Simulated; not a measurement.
# LaCrAsO: parallel and opposed starts

Does LaCrAsO prefer parallel or opposed moments?

Calculated with an electronic-structure code; PBEsol; plane-wave spin-polarised DFT, collinear, default PAW files, self-consistent single point.

Report form: the programs' logs are mostly left out.

## 1. The starting structure

Symmetry: P4/nmm, No. 129, tetragonal system. Conventional cell: a = 4.041 Å, b = 4.041 Å, c = 8.986 Å, α = 90.00°, β = 90.00°, γ = 90.00°. Nearest to La lie 4 O at 2.36 Å. Nearest to Cr lie 4 As at 2.49 Å. As has 4 Cr at 2.49 Å nearest. Nearest to O lie 4 La at 2.36 Å. Farther neighbours and most contacts between anions are not listed.

Coordinates:

```cif
data_structure
_symmetry_space_group_name_H-M 'P 1'
_symmetry_Int_Tables_number 1
_cell_length_a 4.0412
_cell_length_b 4.0412
_cell_length_c 8.9863
_cell_angle_alpha 90.000
_cell_angle_beta 90.000
_cell_angle_gamma 90.000
_cell_volume 146.76
loop_
_atom_site_label
_atom_site_type_symbol
_atom_site_fract_x
_atom_site_fract_y
_atom_site_fract_z
_atom_site_occupancy
La1 La 0.50000 0.00000 0.13650 1
La2 La 0.00000 0.50000 0.86350 1
Cr3 Cr 0.00000 0.00000 0.50000 1
Cr4 Cr 0.50000 0.50000 0.50000 1
As5 As 0.50000 0.00000 0.66250 1
As6 As 0.00000 0.50000 0.33750 1
O7 O 0.00000 0.00000 0.00000 1
O8 O 0.50000 0.50000 0.00000 1
```

## 2. Run 1 (ferro ++)

The first start has every moment pointing the same way.

input.yaml reads:

```yaml
crystal:
  lattice:
    - [4.0412, 0.0, 0.0]
    - [0.0, 4.0412, 0.0]
    - [0.0, 0.0, 8.9863]
  atoms:
    - { symbol: La, position: [0.5, 0.0, 0.1365] }
    - { symbol: La, position: [0.0, 0.5, 0.8635] }
    - { symbol: Cr, position: [0.0, 0.0, 0.5], spin: 2.5 }
    - { symbol: Cr, position: [0.5, 0.5, 0.5], spin: 2.5 }
    - { symbol: As, position: [0.5, 0.0, 0.6625] }
    - { symbol: As, position: [0.0, 0.5, 0.3375] }
    - { symbol: O, position: [0.0, 0.0, 0.0] }
    - { symbol: O, position: [0.5, 0.5, 0.0] }
magnetization:
  spin_polarized: true
kpoints:
  mp_grid: { grid: [8, 8, 4] }
hamiltonian:
  xc: pbesol
scf:
  occupations: { method: fermi_dirac, width: 0.1 }
  lower_state_search: "off"
checkpoint:
  write: ground.run
  compress: false
  write_wavefunctions: false
  write_every: 100000
```

On the command line:

```sh
dft run input.yaml --threads 4 --pin off --max-ram 15360MiB --backend cpu --events-out ev --progress --plain --runs-dir out
```

It took 23 s on 4 threads of Arm Neoverse V1, shared host; peak memory 0.91 GiB; 86 s of CPU time.

Site moment by atom:

```
atom  site moment (μB)
 La1              0.00
 La2              0.00
 Cr3              2.11
 Cr4              2.11
 As5             -0.08
 As6             -0.08
  O7              0.00
  O8              0.00
```

The run ends ferromagnetic, with moments up to 2.11 μB.

## 3. Start 2: antiferro +−

Now an order with opposed moments, at the same cutoff and smearing.

Edit input.yaml of step 2 so:

```diff
@@ -9,3 +9,3 @@
     - { symbol: Cr, position: [0.0, 0.0, 0.5], spin: 2.5 }
-    - { symbol: Cr, position: [0.5, 0.5, 0.5], spin: 2.5 }
+    - { symbol: Cr, position: [0.5, 0.5, 0.5], spin: -2.5 }
     - { symbol: As, position: [0.5, 0.0, 0.6625] }
@@ -28 +28,6 @@
   write_every: 100000
+output:
+  write_density: true
+  write_potential: true
+  elf: true
+  volumetric_format: npy
```

Elapsed: 46 s, on 4 threads; peak memory 0.89 GiB.

Site moment by atom:

```
atom  site moment (μB)
 La1              0.00
 La2              0.00
 Cr3              2.37
 Cr4             -2.37
 As5              0.00
 As6              0.00
  O7             -0.01
  O8              0.01
```

The run ends antiferromagnetic, with moments up to 2.37 μB, 29.9 meV an atom below the first run in free energy.

Spin density in the ac plane at fractional y = 0.000, with atoms of La and Cr and As and O within 0.2 Å of it.

Ten even steps from '_' (0.0 e/Å³) to '@' (3.2 e/Å³), each cell a mean:
```
____________________________
____________________________
____________________________
____________________________
____________________________
____________________________
____________________________
____________________________
____________________________
..__________________________
==::____________________..--
@@**..__________________--##
##==..__________________::++
::..______________________..
____________________________
____________________________
____________________________
____________________________
____________________________
____________________________
____________________________
____________________________
____________________________
____________________________
```
Columns run along a (4.0 Å), rows up along c (9.0 Å). Atoms in or near the plane, at fractional coordinates: La at (0.50, 0.14), Cr at (0.00, 0.50), As at (0.50, 0.66), O at (0.00, 0.00).

Valence density in the ac plane at fractional y = 0.000, with atoms of La and Cr and As and O within 0.2 Å of it. It is the smooth field of the valence electrons, not physical close to the nuclei.

Ten steps, logarithmic in the rise over the least value, from '0' (0 e/Å³) to '9' (27 e/Å³), each cell a mean:
```
65310000001246
43210000000123
11000000000011
00000000000000
00000011100000
00001223211000
00012467531100
00113699852100
11113589752111
32112355432123
76321122211256
98521111111368
87420000001268
54210000000134
11000000000011
00000000000000
00000000000000
00001122210000
00012333331000
00013444442100
00123443443100
22123444432222
54322333332235
76421112111256
```
Columns run along a (4.0 Å), rows up along c (9.0 Å). Atoms in or near the plane, at fractional coordinates: La at (0.50, 0.14), Cr at (0.00, 0.50), As at (0.50, 0.66), O at (0.00, 0.00).

ELF in the ac plane at fractional y = 0.000, with atoms of La and Cr and As and O within 0.2 Å of it. It is the smooth field of the valence electrons, not physical close to the nuclei.

Values, 24 rows by 14 columns, each cell a mean:
```
0.60 0.74 0.80 0.63 0.20 0.06 0.06 0.08 0.06 0.07 0.35 0.69 0.81 0.70
0.80 0.78 0.68 0.47 0.15 0.05 0.02 0.02 0.03 0.06 0.26 0.53 0.74 0.79
0.53 0.47 0.32 0.17 0.08 0.07 0.10 0.11 0.08 0.07 0.10 0.21 0.39 0.49
0.14 0.12 0.09 0.09 0.18 0.31 0.44 0.47 0.40 0.28 0.13 0.09 0.10 0.13
0.05 0.06 0.13 0.28 0.54 0.68 0.75 0.75 0.73 0.65 0.44 0.24 0.09 0.05
0.09 0.14 0.35 0.58 0.72 0.74 0.72 0.72 0.73 0.74 0.68 0.53 0.25 0.12
0.17 0.26 0.52 0.67 0.69 0.64 0.48 0.43 0.54 0.66 0.69 0.65 0.41 0.23
0.23 0.32 0.56 0.66 0.64 0.45 0.20 0.21 0.26 0.52 0.66 0.65 0.46 0.28
0.17 0.22 0.44 0.61 0.63 0.47 0.21 0.18 0.28 0.53 0.65 0.59 0.33 0.20
0.33 0.25 0.22 0.42 0.61 0.59 0.48 0.44 0.52 0.61 0.57 0.35 0.20 0.28
0.77 0.64 0.31 0.20 0.44 0.56 0.56 0.55 0.57 0.55 0.33 0.20 0.44 0.69
0.93 0.86 0.51 0.19 0.23 0.39 0.47 0.47 0.45 0.36 0.17 0.24 0.69 0.88
0.88 0.79 0.44 0.16 0.16 0.26 0.32 0.33 0.31 0.24 0.13 0.21 0.61 0.82
0.55 0.44 0.19 0.12 0.17 0.23 0.25 0.25 0.25 0.22 0.14 0.12 0.28 0.48
0.18 0.16 0.13 0.15 0.19 0.20 0.19 0.19 0.20 0.20 0.18 0.15 0.14 0.16
0.20 0.20 0.18 0.17 0.13 0.11 0.08 0.08 0.09 0.11 0.15 0.17 0.19 0.20
0.19 0.18 0.13 0.09 0.07 0.09 0.13 0.15 0.12 0.08 0.07 0.10 0.15 0.18
0.11 0.09 0.06 0.09 0.28 0.49 0.63 0.66 0.59 0.44 0.18 0.08 0.07 0.10
0.05 0.04 0.08 0.31 0.70 0.81 0.80 0.77 0.81 0.80 0.57 0.23 0.05 0.05
0.06 0.05 0.15 0.53 0.83 0.77 0.40 0.28 0.56 0.80 0.77 0.41 0.07 0.05
0.31 0.20 0.16 0.51 0.82 0.66 0.11 0.02 0.30 0.73 0.76 0.38 0.13 0.24
0.71 0.60 0.30 0.33 0.74 0.77 0.51 0.41 0.62 0.79 0.60 0.27 0.41 0.65
0.76 0.79 0.64 0.31 0.44 0.73 0.84 0.85 0.82 0.68 0.31 0.38 0.75 0.79
0.38 0.66 0.79 0.53 0.18 0.29 0.56 0.62 0.47 0.23 0.26 0.63 0.80 0.58
```
Columns run along a (4.0 Å), rows up along c (9.0 Å). Atoms in or near the plane, at fractional coordinates: La at (0.50, 0.14), Cr at (0.00, 0.50), As at (0.50, 0.66), O at (0.00, 0.00).

## 4. Start 3: antiferro q=(0,1/2,0) +−+−

Wavevectors q are in fractions of the reciprocal vectors of the first cell as typed.

The cell is doubled to 16 atoms to hold this order.

input.yaml reads:

```yaml
crystal:
  lattice:
    - [4.0412, 0.0, 0.0]
    - [0.0, 8.0824, 0.0]
    - [0.0, 0.0, 8.9863]
  atoms:
    - { symbol: La, position: [0.5, 0.0, 0.1365] }
    - { symbol: La, position: [0.5, 0.5, 0.1365] }
    - { symbol: La, position: [0.0, 0.25, 0.8635] }
    - { symbol: La, position: [0.0, 0.75, 0.8635] }
    - { symbol: Cr, position: [0.0, 0.0, 0.5], spin: 2.5 }
    - { symbol: Cr, position: [0.0, 0.5, 0.5], spin: -2.5 }
    - { symbol: Cr, position: [0.5, 0.25, 0.5], spin: 2.5 }
    - { symbol: Cr, position: [0.5, 0.75, 0.5], spin: -2.5 }
    - { symbol: As, position: [0.5, 0.0, 0.6625] }
    - { symbol: As, position: [0.5, 0.5, 0.6625] }
    - { symbol: As, position: [0.0, 0.25, 0.3375] }
    - { symbol: As, position: [0.0, 0.75, 0.3375] }
    - { symbol: O, position: [0.0, 0.0, 0.0] }
    - { symbol: O, position: [0.0, 0.5, 0.0] }
    - { symbol: O, position: [0.5, 0.25, 0.0] }
    - { symbol: O, position: [0.5, 0.75, 0.0] }
magnetization:
  spin_polarized: true
kpoints:
  mp_grid: { grid: [8, 4, 4] }
hamiltonian:
  xc: pbesol
scf:
  occupations: { method: fermi_dirac, width: 0.1 }
  lower_state_search: "off"
checkpoint:
  write: ground.run
  compress: false
  write_wavefunctions: false
  write_every: 100000
```

It took 58 s on 4 threads; peak memory 2.4 GiB.

Site moment by atom:

```
atom  site moment (μB)
 La1              0.00
 La2              0.00
 La3              0.00
 La4              0.00
 Cr5              2.25
 Cr6             -2.25
 Cr7              2.25
 Cr8             -2.25
 As9             -0.04
As10              0.04
As11             -0.04
As12              0.04
 O13              0.00
 O14              0.00
 O15              0.00
 O16              0.00
```

The run ends antiferromagnetic, with moments up to 2.25 μB, 4.05 meV an atom above the first run in free energy.

## 5. Start 4: antiferro q=(1/2,1/2,0) +−+−

A self-consistent run from these starting moments shows which magnetic state they lead to.

The cell is doubled to 16 atoms to hold this order.

This run holds the same structure in another cell (a 4.041 → 8.082 Å, b 8.082 → 5.715 Å, γ 90.0 → 45.0°).

input.yaml reads:

```yaml
crystal:
  lattice:
    - [8.0824, 0.0, 0.0]
    - [4.0412, 4.0412, 0.0]
    - [0.0, 0.0, 8.9863]
  atoms:
    - { symbol: La, position: [0.25, 0.0, 0.1365] }
    - { symbol: La, position: [0.75, 0.0, 0.1365] }
    - { symbol: La, position: [0.75, 0.5, 0.8635] }
    - { symbol: La, position: [0.25, 0.5, 0.8635] }
    - { symbol: Cr, position: [0.0, 0.0, 0.5], spin: 2.5 }
    - { symbol: Cr, position: [0.5, 0.0, 0.5], spin: -2.5 }
    - { symbol: Cr, position: [0.0, 0.5, 0.5], spin: 2.5 }
    - { symbol: Cr, position: [0.5, 0.5, 0.5], spin: -2.5 }
    - { symbol: As, position: [0.25, 0.0, 0.6625] }
    - { symbol: As, position: [0.75, 0.0, 0.6625] }
    - { symbol: As, position: [0.75, 0.5, 0.3375] }
    - { symbol: As, position: [0.25, 0.5, 0.3375] }
    - { symbol: O, position: [0.0, 0.0, 0.0] }
    - { symbol: O, position: [0.5, 0.0, 0.0] }
    - { symbol: O, position: [0.0, 0.5, 0.0] }
    - { symbol: O, position: [0.5, 0.5, 0.0] }
magnetization:
  spin_polarized: true
kpoints:
  mp_grid: { grid: [4, 8, 4] }
hamiltonian:
  xc: pbesol
scf:
  occupations: { method: fermi_dirac, width: 0.1 }
  lower_state_search: "off"
checkpoint:
  write: ground.run
  compress: false
  write_wavefunctions: false
  write_every: 100000
```

It took 41 s on 4 threads; peak memory 2.1 GiB.

The run ends antiferromagnetic, with moments up to 2.27 μB, 15.7 meV an atom above the first run in free energy.

## 6. Ranking

Lowest of the starts tried; no proof of the ground state. Ranking, by row:

```
                 typed order        final state  order kept  energy over the lowest (meV an atom)  energy (meV a magnetic atom)  largest moment (μB)  net moment (μB a cell)  atoms
                antiferro +-  antiferromagnetic         yes                                     0                             0                2.372                       0      8
                    ferro ++      ferromagnetic         yes                                 29.93                         119.7                2.105                   4.517      8
  antiferro q=(0,1/2,0) +-+-  antiferromagnetic         yes                                 33.98                         135.9                2.251                       0     16
antiferro q=(1/2,1/2,0) +-+-  antiferromagnetic         yes                                 45.61                         182.4                2.268                       0     16
```

## 7. Check by the couplings

Couplings from a run on the lowest state (constrained moments), the nearest shells, then any above a tenth of the largest J:

```
 pair  distance (Å)  mean J (meV)  range within the shell (meV)
Cr–Cr          2.86         -8.61                             0
Cr–Cr          4.04          21.6                             0
Cr–Cr          5.72         -5.13                             0
Cr–Cr          6.39         0.490                             0
Cr–Cr          8.08        -0.131                             0
Cr–Cr          8.57        -0.931                             0
Cr–Cr          8.99       0.00569                             0
Cr–Cr          9.04         0.676                             0
```

With E = −Σ J e·e over ordered pairs, summed pair by pair out to 11.43 Å, the orders cost (meV a magnetic atom):

```
                 typed order  self-consistent  from the couplings
                antiferro +-              0.0                 0.0
                    ferro ++            119.7                78.0
  antiferro q=(0,1/2,0) +-+-            135.9                89.8
antiferro q=(1/2,1/2,0) +-+-            182.4               222.8
```

## 8. Summary of results

| Quantity | Value |
| --- | --- |
| lowest state found | antiferromagnetic (typed antiferro +−) |
| largest site moment in that state | 2.37 μB |
| net moment a cell in that state | 0 μB |
| next state | ferromagnetic, 120 meV a magnetic atom higher |

What this shows: Of the runs that finished, the antiferromagnetic state from the start «antiferro +−» lies lowest, with moments up to 2.37 μB, 120 meV a magnetic atom below the next, a ferromagnetic state. A coupling run on the lowest state with moments reads a negative rotation (-0.42 meV a cell at q = (0.00, 0.00, -0.50) of its cell, a point of a coarse mesh), so another order, collinear or not, may lie lower; for orders in the ranking the self-consistent energies outweigh this reading. The couplings rank the orders as the self-consistent runs do; the largest miss is 46.1 meV, on an order at 136 meV.

**Limits.** Only free energies at a smearing of 0.1 eV are compared; with states at the Fermi level the differences shift at zero width. Only 4 distinct collinear end states were compared; further patterns, canted and longer-period orders are not in the ranking. The cell is a database entry; whether it is the phase that this substance takes at low temperature was not checked, so the results belong to this structure alone. The program's own search for lower states was off in the run that this rests on. This state has no gap, for one spin at least. Whether the real crystal is a metal was not checked: correlation or a distortion that this level or cell lacks can open a gap in such compounds.

[Logs and program files are shortened in this print: banners, set-up blocks, solver, clock and traceback lines can be left out without a mark of their own.]

[Logs are printed without paths, hosts, clocks, repeated set-up lines and the standing remarks that a program may print on its own settings, such as how far it seeks lower states.]

[Hosts, paths, dates, database ids (printed as entryN), source tags and the programs' standing remarks are cut or masked in the printed files.]

[Where a cell is said to come from a database of computed structures, the database is the Materials Project.]
